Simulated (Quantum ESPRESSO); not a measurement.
# IrO2: valence-band photoemission, part 18 of 22

Wanted: projected DOS of IrO2, weighted into photoemission and X-ray emission spectra, at several levels of theory.

From the literature, measured:
- Band energy, d-band center of the valence band photoemission spectrum relative to the Fermi level: -2.78 eV (valence band photoemission, background-corrected; rutile Ir oxide reference; Centroid computed from the measured valence band spectrum; occupied states only, includes O 2p contribution, depends on background and integration range). “Sub-10-nm-sized Au@AuxIr1−x metal-core/alloy-shell nanoparticles as highly durable catalysts for acidic water splitting”, 2024, pmc:10914371.
- Spin–orbit splitting, Ir 4f core level splitting (4f5/2 - 4f7/2), approximate: 3 eV (XPS, monochromatic Al K-alpha; sintered polycrystalline pellet, fractured in vacuum; core-level 4f splitting from peak positions, not a valence band splitting). “Anomalies in the electronic structure of a 5d transition metal oxide, IrO2”, 2021, arxiv:2109.12330.

Quantum ESPRESSO 7.5; DFT, PBE, plane waves, ultrasoft GBRV pseudopotentials, scalar-relativistic (the session's first sound run).

So far. Step 15 (With LDA: bands): Of the bands kept, 4 cross the Fermi level on this path, both spins counted. Step 16 (Another Hubbard U: self-consistent run): The run ends at a pressure of 5.99 GPa, with forces up to 0.077 eV/Å.

## 19. Another Hubbard U: bands

Level of this step: DFT, PBE+U, plane waves, ultrasoft GBRV pseudopotentials, scalar-relativistic (Quantum ESPRESSO).

The bands are solved at chosen points on the fixed potential.

Input file bands.in:

```
&control
  calculation = 'bands'
  prefix = 'pes'
  outdir = './tmp'
  pseudo_dir = './pp'
  verbosity = 'high'
/
&system
  ibrav = 0
  nat = 6
  ntyp = 3
  ecutwfc = 40.0
  ecutrho = 200.0
  occupations = 'smearing'
  nbnd = 44
  smearing = 'fd'
  degauss = 0.00147
  nspin = 2
  starting_magnetization(1) = 0.04
  starting_magnetization(2) = -0.04
/
&electrons
  conv_thr = 3.6e-08
  mixing_beta = 0.3
  electron_maxstep = 120
  diago_full_acc = .true.
/
ATOMIC_SPECIES
Ir 192.2170 ir_pbe_v1.2.uspp.F.UPF
Ir1 192.2170 ir_pbe_v1.2.uspp.F.UPF
O 15.9990 o_pbe_v1.2.uspp.F.UPF
CELL_PARAMETERS angstrom
 4.505100000 0.000000000 0.000000000
 0.000000000 4.505100000 0.000000000
 0.000000000 0.000000000 3.158600000
ATOMIC_POSITIONS crystal
Ir 0.500000000 0.500000000 0.500000000
Ir1 0.000000000 0.000000000 0.000000000
O 0.807700000 0.192300000 0.500000000
O 0.692300000 0.692300000 0.000000000
O 0.192300000 0.807700000 0.500000000
O 0.307700000 0.307700000 0.000000000
K_POINTS crystal
93
 0.00000000 0.00000000 0.00000000 1
 0.00000000 0.05000000 0.00000000 1
 0.00000000 0.10000000 0.00000000 1
 0.00000000 0.15000000 0.00000000 1
 0.00000000 0.20000000 0.00000000 1
 0.00000000 0.25000000 0.00000000 1
 ! [... 85 more points ...]
 0.50000000 0.50000000 0.45000000 1
 0.50000000 0.50000000 0.50000000 1
HUBBARD (ortho-atomic)
U Ir-5d 0.8
U Ir1-5d 0.8
```

Started as:

```console
> OMP_NUM_THREADS=1 mpirun -n 4 pw.x -nk 4 -in bands.in > bands.out
```

The log of the run:

```text
[banner, memory and clock lines left out]
Program PWSCF v.7.5 starts

          URL

     Atomic positions and unit cell read from directory:
     ./tmp/pes.save/

     Message from routine setup:
     using ibrav=0 with symmetry is DISCOURAGED, use correct ibrav instead

     G-vector sticks info

     bravais-lattice index     =            0
     lattice parameter (alat)  =       8.5134  a.u.
     unit-cell volume          =     432.6135 (a.u.)^3
     number of atoms/cell      =            6
     number of atomic types    =            3
     number of electrons       =        54.00
     number of Kohn-Sham states=           44
     kinetic-energy cutoff     =      40.0000  Ry
     charge density cutoff     =     200.0000  Ry
     Exchange-correlation= SLA  PW   PBE  PBE
                           (   1   4   3   4   0   0   0)
     Hubbard projectors: ortho-atomic
     Hubbard parameters of DFT+U (Dudarev formulation) in eV:
     U(Ir-5d) =  0.8000
     U(Ir1-5d) =  0.8000

     Internal variables: lda_plus_u =T, lda_plus_u_kind = 0

     Internal variables: orbital_resolved =F, hub_pot_fix =F, apply_U = F

     celldm(1)=   8.513405  celldm(2)=   0.000000  celldm(3)=   0.000000
     celldm(4)=   0.000000  celldm(5)=   0.000000  celldm(6)=   0.000000

     crystal axes: (cart. coord. in units of alat)
               a(1) = (   1.000000   0.000000   0.000000 )
               a(2) = (   0.000000   1.000000   0.000000 )
               a(3) = (   0.000000   0.000000   0.701117 )

     reciprocal axes: (cart. coord. in units 2 pi/alat)
               b(1) = (  1.000000  0.000000  0.000000 )
               b(2) = (  0.000000  1.000000  0.000000 )
               b(3) = (  0.000000  0.000000  1.426296 )

     PseudoPot. # 1 for Ir read from file:
     ./pp/ir_pbe_v1.2.uspp.F.UPF
     Pseudo is Ultrasoft + core correction, Zval = 15.0
     Generated by new atomic code, or converted to UPF format
     Using radial grid of  983 points,  7 beta functions with:
                l(1) =   0
                l(2) =   0
                l(3) =   1
                l(4) =   1
                l(5) =   1
                l(6) =   2
                l(7) =   2
     Q(r) pseudized with  8 coefficients,  rinner =    1.400   1.400   1.400
                                                       1.400   1.400

     PseudoPot. # 2 for Ir read from file:
     ./pp/ir_pbe_v1.2.uspp.F.UPF
     Pseudo is Ultrasoft + core correction, Zval = 15.0
     Generated by new atomic code, or converted to UPF format
     Using radial grid of  983 points,  7 beta functions with:
                l(1) =   0
                l(2) =   0
                l(3) =   1
                l(4) =   1
                l(5) =   1
                l(6) =   2
                l(7) =   2
     Q(r) pseudized with  8 coefficients,  rinner =    1.400   1.400   1.400
                                                       1.400   1.400

     PseudoPot. # 3 for O  read from file:
     ./pp/o_pbe_v1.2.uspp.F.UPF
     Pseudo is Ultrasoft + core correction, Zval =  6.0
     Generated by new atomic code, or converted to UPF format
     Using radial grid of  737 points,  5 beta functions with:
                l(1) =   0
                l(2) =   0
                l(3) =   1
                l(4) =   1
                l(5) =   2
     Q(r) pseudized with  8 coefficients,  rinner =    0.900   0.900   0.900
                                                       0.900   0.900

     atomic species   valence    mass     pseudopotential
     Ir               15.00   192.21700     Ir( 1.00)
     Ir1              15.00   192.21700     Ir( 1.00)
     O                 6.00    15.99900     O ( 1.00)

     Starting magnetic structure
     atomic species   magnetization
     Ir              0.040
     Ir1            -0.040
     O               0.000

      8 Sym. Ops., with inversion, found

                                    s                        frac. trans.

      isym =  1     identity

 cryst.   s( 1) = (     1          0          0      )
                  (     0          1          0      )
                  (     0          0          1      )

 cart.    s( 1) = (  1.0000000  0.0000000  0.0000000 )
                  (  0.0000000  1.0000000  0.0000000 )
                  (  0.0000000  0.0000000  1.0000000 )

      isym =  2     180 deg rotation - cart. axis [0,0,1]

 cryst.   s( 2) = (    -1          0          0      )
                  (     0         -1          0      )
                  (     0          0          1      )

 cart.    s( 2) = ( -1.0000000  0.0000000  0.0000000 )
                  (  0.0000000 -1.0000000  0.0000000 )
                  (  0.0000000  0.0000000  1.0000000 )

      isym =  3     180 deg rotation - cart. axis [1,1,0]

 cryst.   s( 3) = (     0          1          0      )
                  (     1          0          0      )
                  (     0          0         -1      )

 cart.    s( 3) = (  0.0000000  1.0000000  0.0000000 )
                  (  1.0000000  0.0000000  0.0000000 )
                  (  0.0000000  0.0000000 -1.0000000 )

      isym =  4     180 deg rotation - cart. axis [1,-1,0]

 cryst.   s( 4) = (     0         -1          0      )
                  (    -1          0          0      )
                  (     0          0         -1      )

 cart.    s( 4) = (  0.0000000 -1.0000000  0.0000000 )
                  ( -1.0000000  0.0000000  0.0000000 )
                  (  0.0000000  0.0000000 -1.0000000 )

      isym =  5     inversion

 cryst.   s( 5) = (    -1          0          0      )
[...]
cart.    s( 5) = ( -1.0000000  0.0000000  0.0000000 )
[...]
isym =  6     inv. 180 deg rotation - cart. axis [0,0,1]

 cryst.   s( 6) = (     1          0          0      )
[...]
cart.    s( 6) = (  1.0000000  0.0000000  0.0000000 )
[...]
isym =  7     inv. 180 deg rotation - cart. axis [1,1,0]

 cryst.   s( 7) = (     0         -1          0      )
                  (    -1          0          0      )
                  (     0          0          1      )

 cart.    s( 7) = (  0.0000000 -1.0000000  0.0000000 )
                  ( -1.0000000  0.0000000  0.0000000 )
                  (  0.0000000  0.0000000  1.0000000 )

      isym =  8     inv. 180 deg rotation - cart. axis [1,-1,0]

 cryst.   s( 8) = (     0          1          0      )
                  (     1          0          0      )
                  (     0          0          1      )

 cart.    s( 8) = (  0.0000000  1.0000000  0.0000000 )
                  (  1.0000000  0.0000000  0.0000000 )
                  (  0.0000000  0.0000000  1.0000000 )

   Cartesian axes

[...]
eigenvalues:
       0.435  0.457  0.824  0.887  0.972
     eigenvectors (columns):
       0.000  0.584  0.000 -0.000 -0.812
      -0.707  0.000 -0.000  0.707 -0.000
      -0.707  0.000 -0.000 -0.707  0.000
       0.000  0.000 -1.000 -0.000 -0.000
       0.000  0.812 -0.000  0.000  0.584
     occupation matrix ns (before diag.):
       0.796 -0.000 -0.000  0.000 -0.244
      -0.000  0.661 -0.226  0.000  0.000
      -0.000 -0.226  0.661  0.000  0.000
       0.000  0.000  0.000  0.824 -0.000
      -0.244  0.000  0.000 -0.000  0.632
     SPIN  2
     eigenvalues:
       0.435  0.457  0.823  0.888  0.972
     eigenvectors (columns):
       0.000  0.584  0.000 -0.000 -0.812
      -0.707  0.000 -0.000  0.707 -0.000
      -0.707  0.000  0.000 -0.707  0.000
       0.000  0.000 -1.000 -0.000 -0.000
[...]
occupation matrix ns (before diag.):
[...]
------------------------ ATOM    2 ------------------------
     Tr[ns(  2)] (up, down, total) =   3.57438  3.57523  7.14961
     Atomic magnetic moment for atom   2 =  -0.00086
     SPIN  1
     eigenvalues:
[...]
eigenvectors (columns):
[...]
occupation matrix ns (before diag.):
[...]
SPIN  2
     eigenvalues:
[...]
eigenvectors (columns):
[...]
-0.707  0.000 -0.000  0.707  0.000
       0.000  0.000  1.000  0.000 -0.000
       0.000  0.812  0.000 -0.000  0.584
     occupation matrix ns (before diag.):
       0.796 -0.000 -0.000 -0.000  0.244
      -0.000  0.661  0.226  0.000  0.000
      -0.000  0.226  0.661  0.000  0.000
      -0.000  0.000  0.000  0.824 -0.000
       0.244  0.000  0.000 -0.000  0.632

     Number of occupied Hubbard levels =   14.2992

     Atomic wfc used for Hubbard projectors are orthogonalized

     Starting wfcs are   40 randomized atomic wfcs +    4 random wfcs

     Band Structure Calculation
     Davidson diagonalization with overlap

     Computing kpt #:     1  of    47 on this pool

     Computing kpt #:     2  of    47 on this pool

     Computing kpt #:     3  of    47 on this pool

     Computing kpt #:     4  of    47 on this pool

     Computing kpt #:     5  of    47 on this pool

     Computing kpt #:     6  of    47 on this pool

     Computing kpt #:     7  of    47 on this pool

     Computing kpt #:     8  of    47 on this pool

     Computing kpt #:     9  of    47 on this pool

     Computing kpt #:    10  of    47 on this pool

     Computing kpt #:    11  of    47 on this pool

     Computing kpt #:    12  of    47 on this pool

     Computing kpt #:    13  of    47 on this pool

     Computing kpt #:    14  of    47 on this pool

     Computing kpt #:    15  of    47 on this pool

     Computing kpt #:    16  of    47 on this pool

[...]
Computing kpt #:    40  of    47 on this pool

     Computing kpt #:    41  of    47 on this pool

     Computing kpt #:    42  of    47 on this pool

     Computing kpt #:    43  of    47 on this pool

     Computing kpt #:    44  of    47 on this pool

     Computing kpt #:    45  of    47 on this pool

     Computing kpt #:    46  of    47 on this pool

     Computing kpt #:    47  of    47 on this pool

     ethr =  6.67E-11,  avg # of iterations = 33.8

     End of band structure calculation

 ------ SPIN UP ------------

          k = 0.0000 0.0000 0.0000 (  1853 PWs)   bands (ev):

   -36.2917 -36.2912 -36.1655 -36.1490 -36.0394 -36.0389  -7.1436  -5.9336
    -4.8569  -4.8567   4.1446   4.4343   6.0276   6.0931   6.0932   8.8915
     9.1292   9.1292  10.4324  11.0759  11.0761  11.1452  11.3832  11.3832
    11.4426  11.5845  11.7163  14.8762  15.1546  18.2127  18.2127  18.3294
    19.7855  22.5614  22.5615  24.0871  24.0904  26.0125  27.1744  27.3722
    29.3511  29.4325  30.5493  30.7100

          k = 0.0000 0.0500 0.0000 (  1849 PWs)   bands (ev):

   -36.2916 -36.2911 -36.1654 -36.1491 -36.0395 -36.0390  -7.1336  -5.9318
    -4.8708  -4.8630   4.1704   4.4536   6.0450   6.0956   6.0971   8.8776
     9.0781   9.0961  10.3609  10.9189  11.0182  11.2061  11.4100  11.4528
    11.5471  11.6424  11.7078  14.9205  15.1342  18.1970  18.2012  18.3753
    19.7625  22.5634  22.5729  24.0871  24.0904  25.9919  27.1686  27.3563
    29.3795  29.3801  30.5792  30.7250

          k = 0.0000 0.1000 0.0000 (  1847 PWs)   bands (ev):

   -36.2915 -36.2910 -36.1651 -36.1494 -36.0396 -36.0391  -7.1037  -5.9269
    -4.9115  -4.8814   4.2465   4.5107   6.0972   6.1029   6.1085   8.8394
     8.9378   8.9972  10.1906  10.6480  10.9021  11.3110  11.4873  11.6178
    11.6533  11.7576  11.7611  15.0302  15.0928  18.1521  18.1677  18.5091
    19.6940  22.5654  22.6086  24.0870  24.0907  25.9303  27.1554  27.3156
    29.2381  29.4644  30.6682  30.7622

          k = 0.0000 0.1500 0.0000 (  1845 PWs)   bands (ev):

   -36.2913 -36.2908 -36.1646 -36.1499 -36.0399 -36.0394  -7.0545  -5.9206
[...]
29.0396  29.6039  30.8093  30.8138

          k = 0.0000 0.2000 0.0000 (  1849 PWs)   bands (ev):

[...]
28.8165  29.7950  30.8623  31.0122

          k = 0.0000 0.2500 0.0000 (  1847 PWs)   bands (ev):

[...]
28.5954  30.0330  30.9265  31.2594

          k = 0.0000 0.3000 0.0000 (  1851 PWs)   bands (ev):

[...]
28.4020  30.3111  31.0114  31.1494

          k = 0.0000 0.3500 0.0000 (  1841 PWs)   bands (ev):

[...]
28.2805  30.6197  30.6370  31.1272

          k = 0.0000 0.4000 0.0000 (  1835 PWs)   bands (ev):

[...]
28.3293  30.0761  30.9456  31.2831

          k = 0.0000 0.4500 0.0000 (  1828 PWs)   bands (ev):

[...]
28.6048  29.5274  31.2723  31.4861

          k = 0.0000 0.5000 0.0000 (  1826 PWs)   bands (ev):

[...]
29.0253  29.0254  31.5820  31.5820

          k = 0.0500 0.5000 0.0000 (  1826 PWs)   bands (ev):

[...]
28.9798  28.9799  31.6021  31.6021

          k = 0.1000 0.5000 0.0000 (  1828 PWs)   bands (ev):

[...]
28.8850  28.8851  31.6612  31.6612

          k = 0.1500 0.5000 0.0000 (  1834 PWs)   bands (ev):

[...]
28.8111  28.8112  31.7554  31.7554

          k = 0.2000 0.5000 0.0000 (  1834 PWs)   bands (ev):

[...]
28.7956  28.7957  31.8767  31.8767

          k = 0.2500 0.5000 0.0000 (  1826 PWs)   bands (ev):

[...]
28.8415  28.8416  32.0112  32.0112

[...]
28.0101  28.0103  29.2850  29.2853

          k = 0.0000 0.4000 0.7131 (  1864 PWs)   bands (ev):

[...]
28.0299  28.0300  29.3528  29.3530

          k = 0.0000 0.4500 0.7131 (  1862 PWs)   bands (ev):

[...]
28.0232  28.0233  29.4235  29.4238

          k = 0.0000 0.5000 0.7131 (  1868 PWs)   bands (ev):

[...]
28.0176  28.0178  29.4536  29.4539

          k = 0.0500 0.5000 0.7131 (  1872 PWs)   bands (ev):

[...]
28.1913  28.1915  29.4941  29.4944

          k = 0.1000 0.5000 0.7131 (  1872 PWs)   bands (ev):

[...]
28.3453  28.3454  29.7053  29.7055

          k = 0.1500 0.5000 0.7131 (  1864 PWs)   bands (ev):

[...]
8.3717   8.3719   9.2149   9.2153  10.5861  10.5864  11.3842  11.3852
    11.9420  11.9422  14.3047  14.3054  15.3924  15.3925  18.4759  18.4759
    23.5891  23.5892  24.0710  24.0714  24.4402  24.4403  26.3133  26.3134
    28.2748  28.2750  30.1397  30.1399

          k = 0.2000 0.5000 0.7131 (  1860 PWs)   bands (ev):

   -36.2910 -36.2906 -36.2605 -36.2603 -36.0249 -36.0244  -5.7916  -5.7913
    -5.2984  -5.2982   5.4765   5.4765   6.1243   6.1244   7.4886   7.4886
     8.3471   8.3472   9.3220   9.3227  10.5886  10.5888  11.5764  11.5774
    11.9439  11.9441  14.1989  14.1995  15.5049  15.5050  18.3331  18.3332
    23.6084  23.6085  24.0625  24.0628  24.3251  24.3252  26.0407  26.0408
    28.0701  28.0703  30.6726  30.6728

          k = 0.2500 0.5000 0.7131 (  1864 PWs)   bands (ev):

[... further rows ...]
```

Wall time 47 s (4 MPI ranks of Arm Neoverse V2, shared host).

The electronic bands at the labelled points (eV, zero at the Fermi level; # counts the bands kept):

```tsv
point	up #15	up #16	up #17	up #18	down #15	down #16	down #17	down #18
Γ	-2.42	-2.28	-2.15	1.01	-2.42	-2.28	-2.15	1.01
halfway	-1.78	-1.66	-1.47	0.80	-1.78	-1.66	-1.47	0.80
X	-1.29	-1.29	-0.27	-0.27	-1.29	-1.29	-0.27	-0.27
halfway	-1.80	-1.80	0.03	0.03	-1.80	-1.80	0.03	0.03
M	-2.44	-2.44	0.26	0.26	-2.44	-2.44	0.25	0.26
halfway	-1.67	-1.27	-0.80	0.63	-1.67	-1.27	-0.80	0.63
Γ	-2.42	-2.28	-2.15	1.01	-2.42	-2.28	-2.15	1.01
halfway	-1.72	-0.67	-0.67	0.69	-1.72	-0.67	-0.67	0.69
Z	-0.66	-0.66	0.27	0.27	-0.66	-0.66	0.27	0.27
halfway	-1.44	-1.44	0.47	0.47	-1.44	-1.44	0.47	0.47
R	-1.92	-1.92	0.58	0.58	-1.92	-1.92	0.58	0.58
halfway	-1.91	-1.91	0.20	0.21	-1.91	-1.91	0.20	0.21
A	-1.18	-1.18	-0.49	-0.49	-1.18	-1.18	-0.49	-0.49
halfway	-1.93	-0.93	-0.35	0.72	-1.93	-0.93	-0.35	0.72
Z	-0.66	-0.66	0.27	0.27	-0.66	-0.66	0.27	0.27
jump to X	-1.29	-1.29	-0.27	-0.27	-1.29	-1.29	-0.27	-0.27
halfway	-1.07	-1.07	-0.03	-0.03	-1.07	-1.07	-0.03	-0.03
R	-1.92	-1.92	0.58	0.58	-1.92	-1.92	0.58	0.58
jump to M	-2.44	-2.44	0.26	0.26	-2.44	-2.44	0.25	0.26
halfway	-1.20	-1.20	-0.40	-0.39	-1.20	-1.20	-0.40	-0.39
A	-1.18	-1.18	-0.49	-0.49	-1.18	-1.18	-0.49	-0.49
```

Of the bands kept, 4 cross the Fermi level on this path, both spins counted.

(Part 18 of 22 ends here.)

[Logs are printed without paths, hosts, clocks, repeated set-up lines and the standing remarks that a program may print on its own settings, such as how far it seeks lower states.]

[Hosts, paths, dates, database ids (printed as entryN), source tags and the programs' standing remarks are cut or masked in the printed files.]

[Maps of the electrostatic potential energy from the unnamed code leave out the sawtooth potential of an applied field or a dipole correction, so their vacuum need not be flat; work functions include it.]

[Peak lists hold at most the 14 tallest peaks of each spectrum; further lines can be left out.]
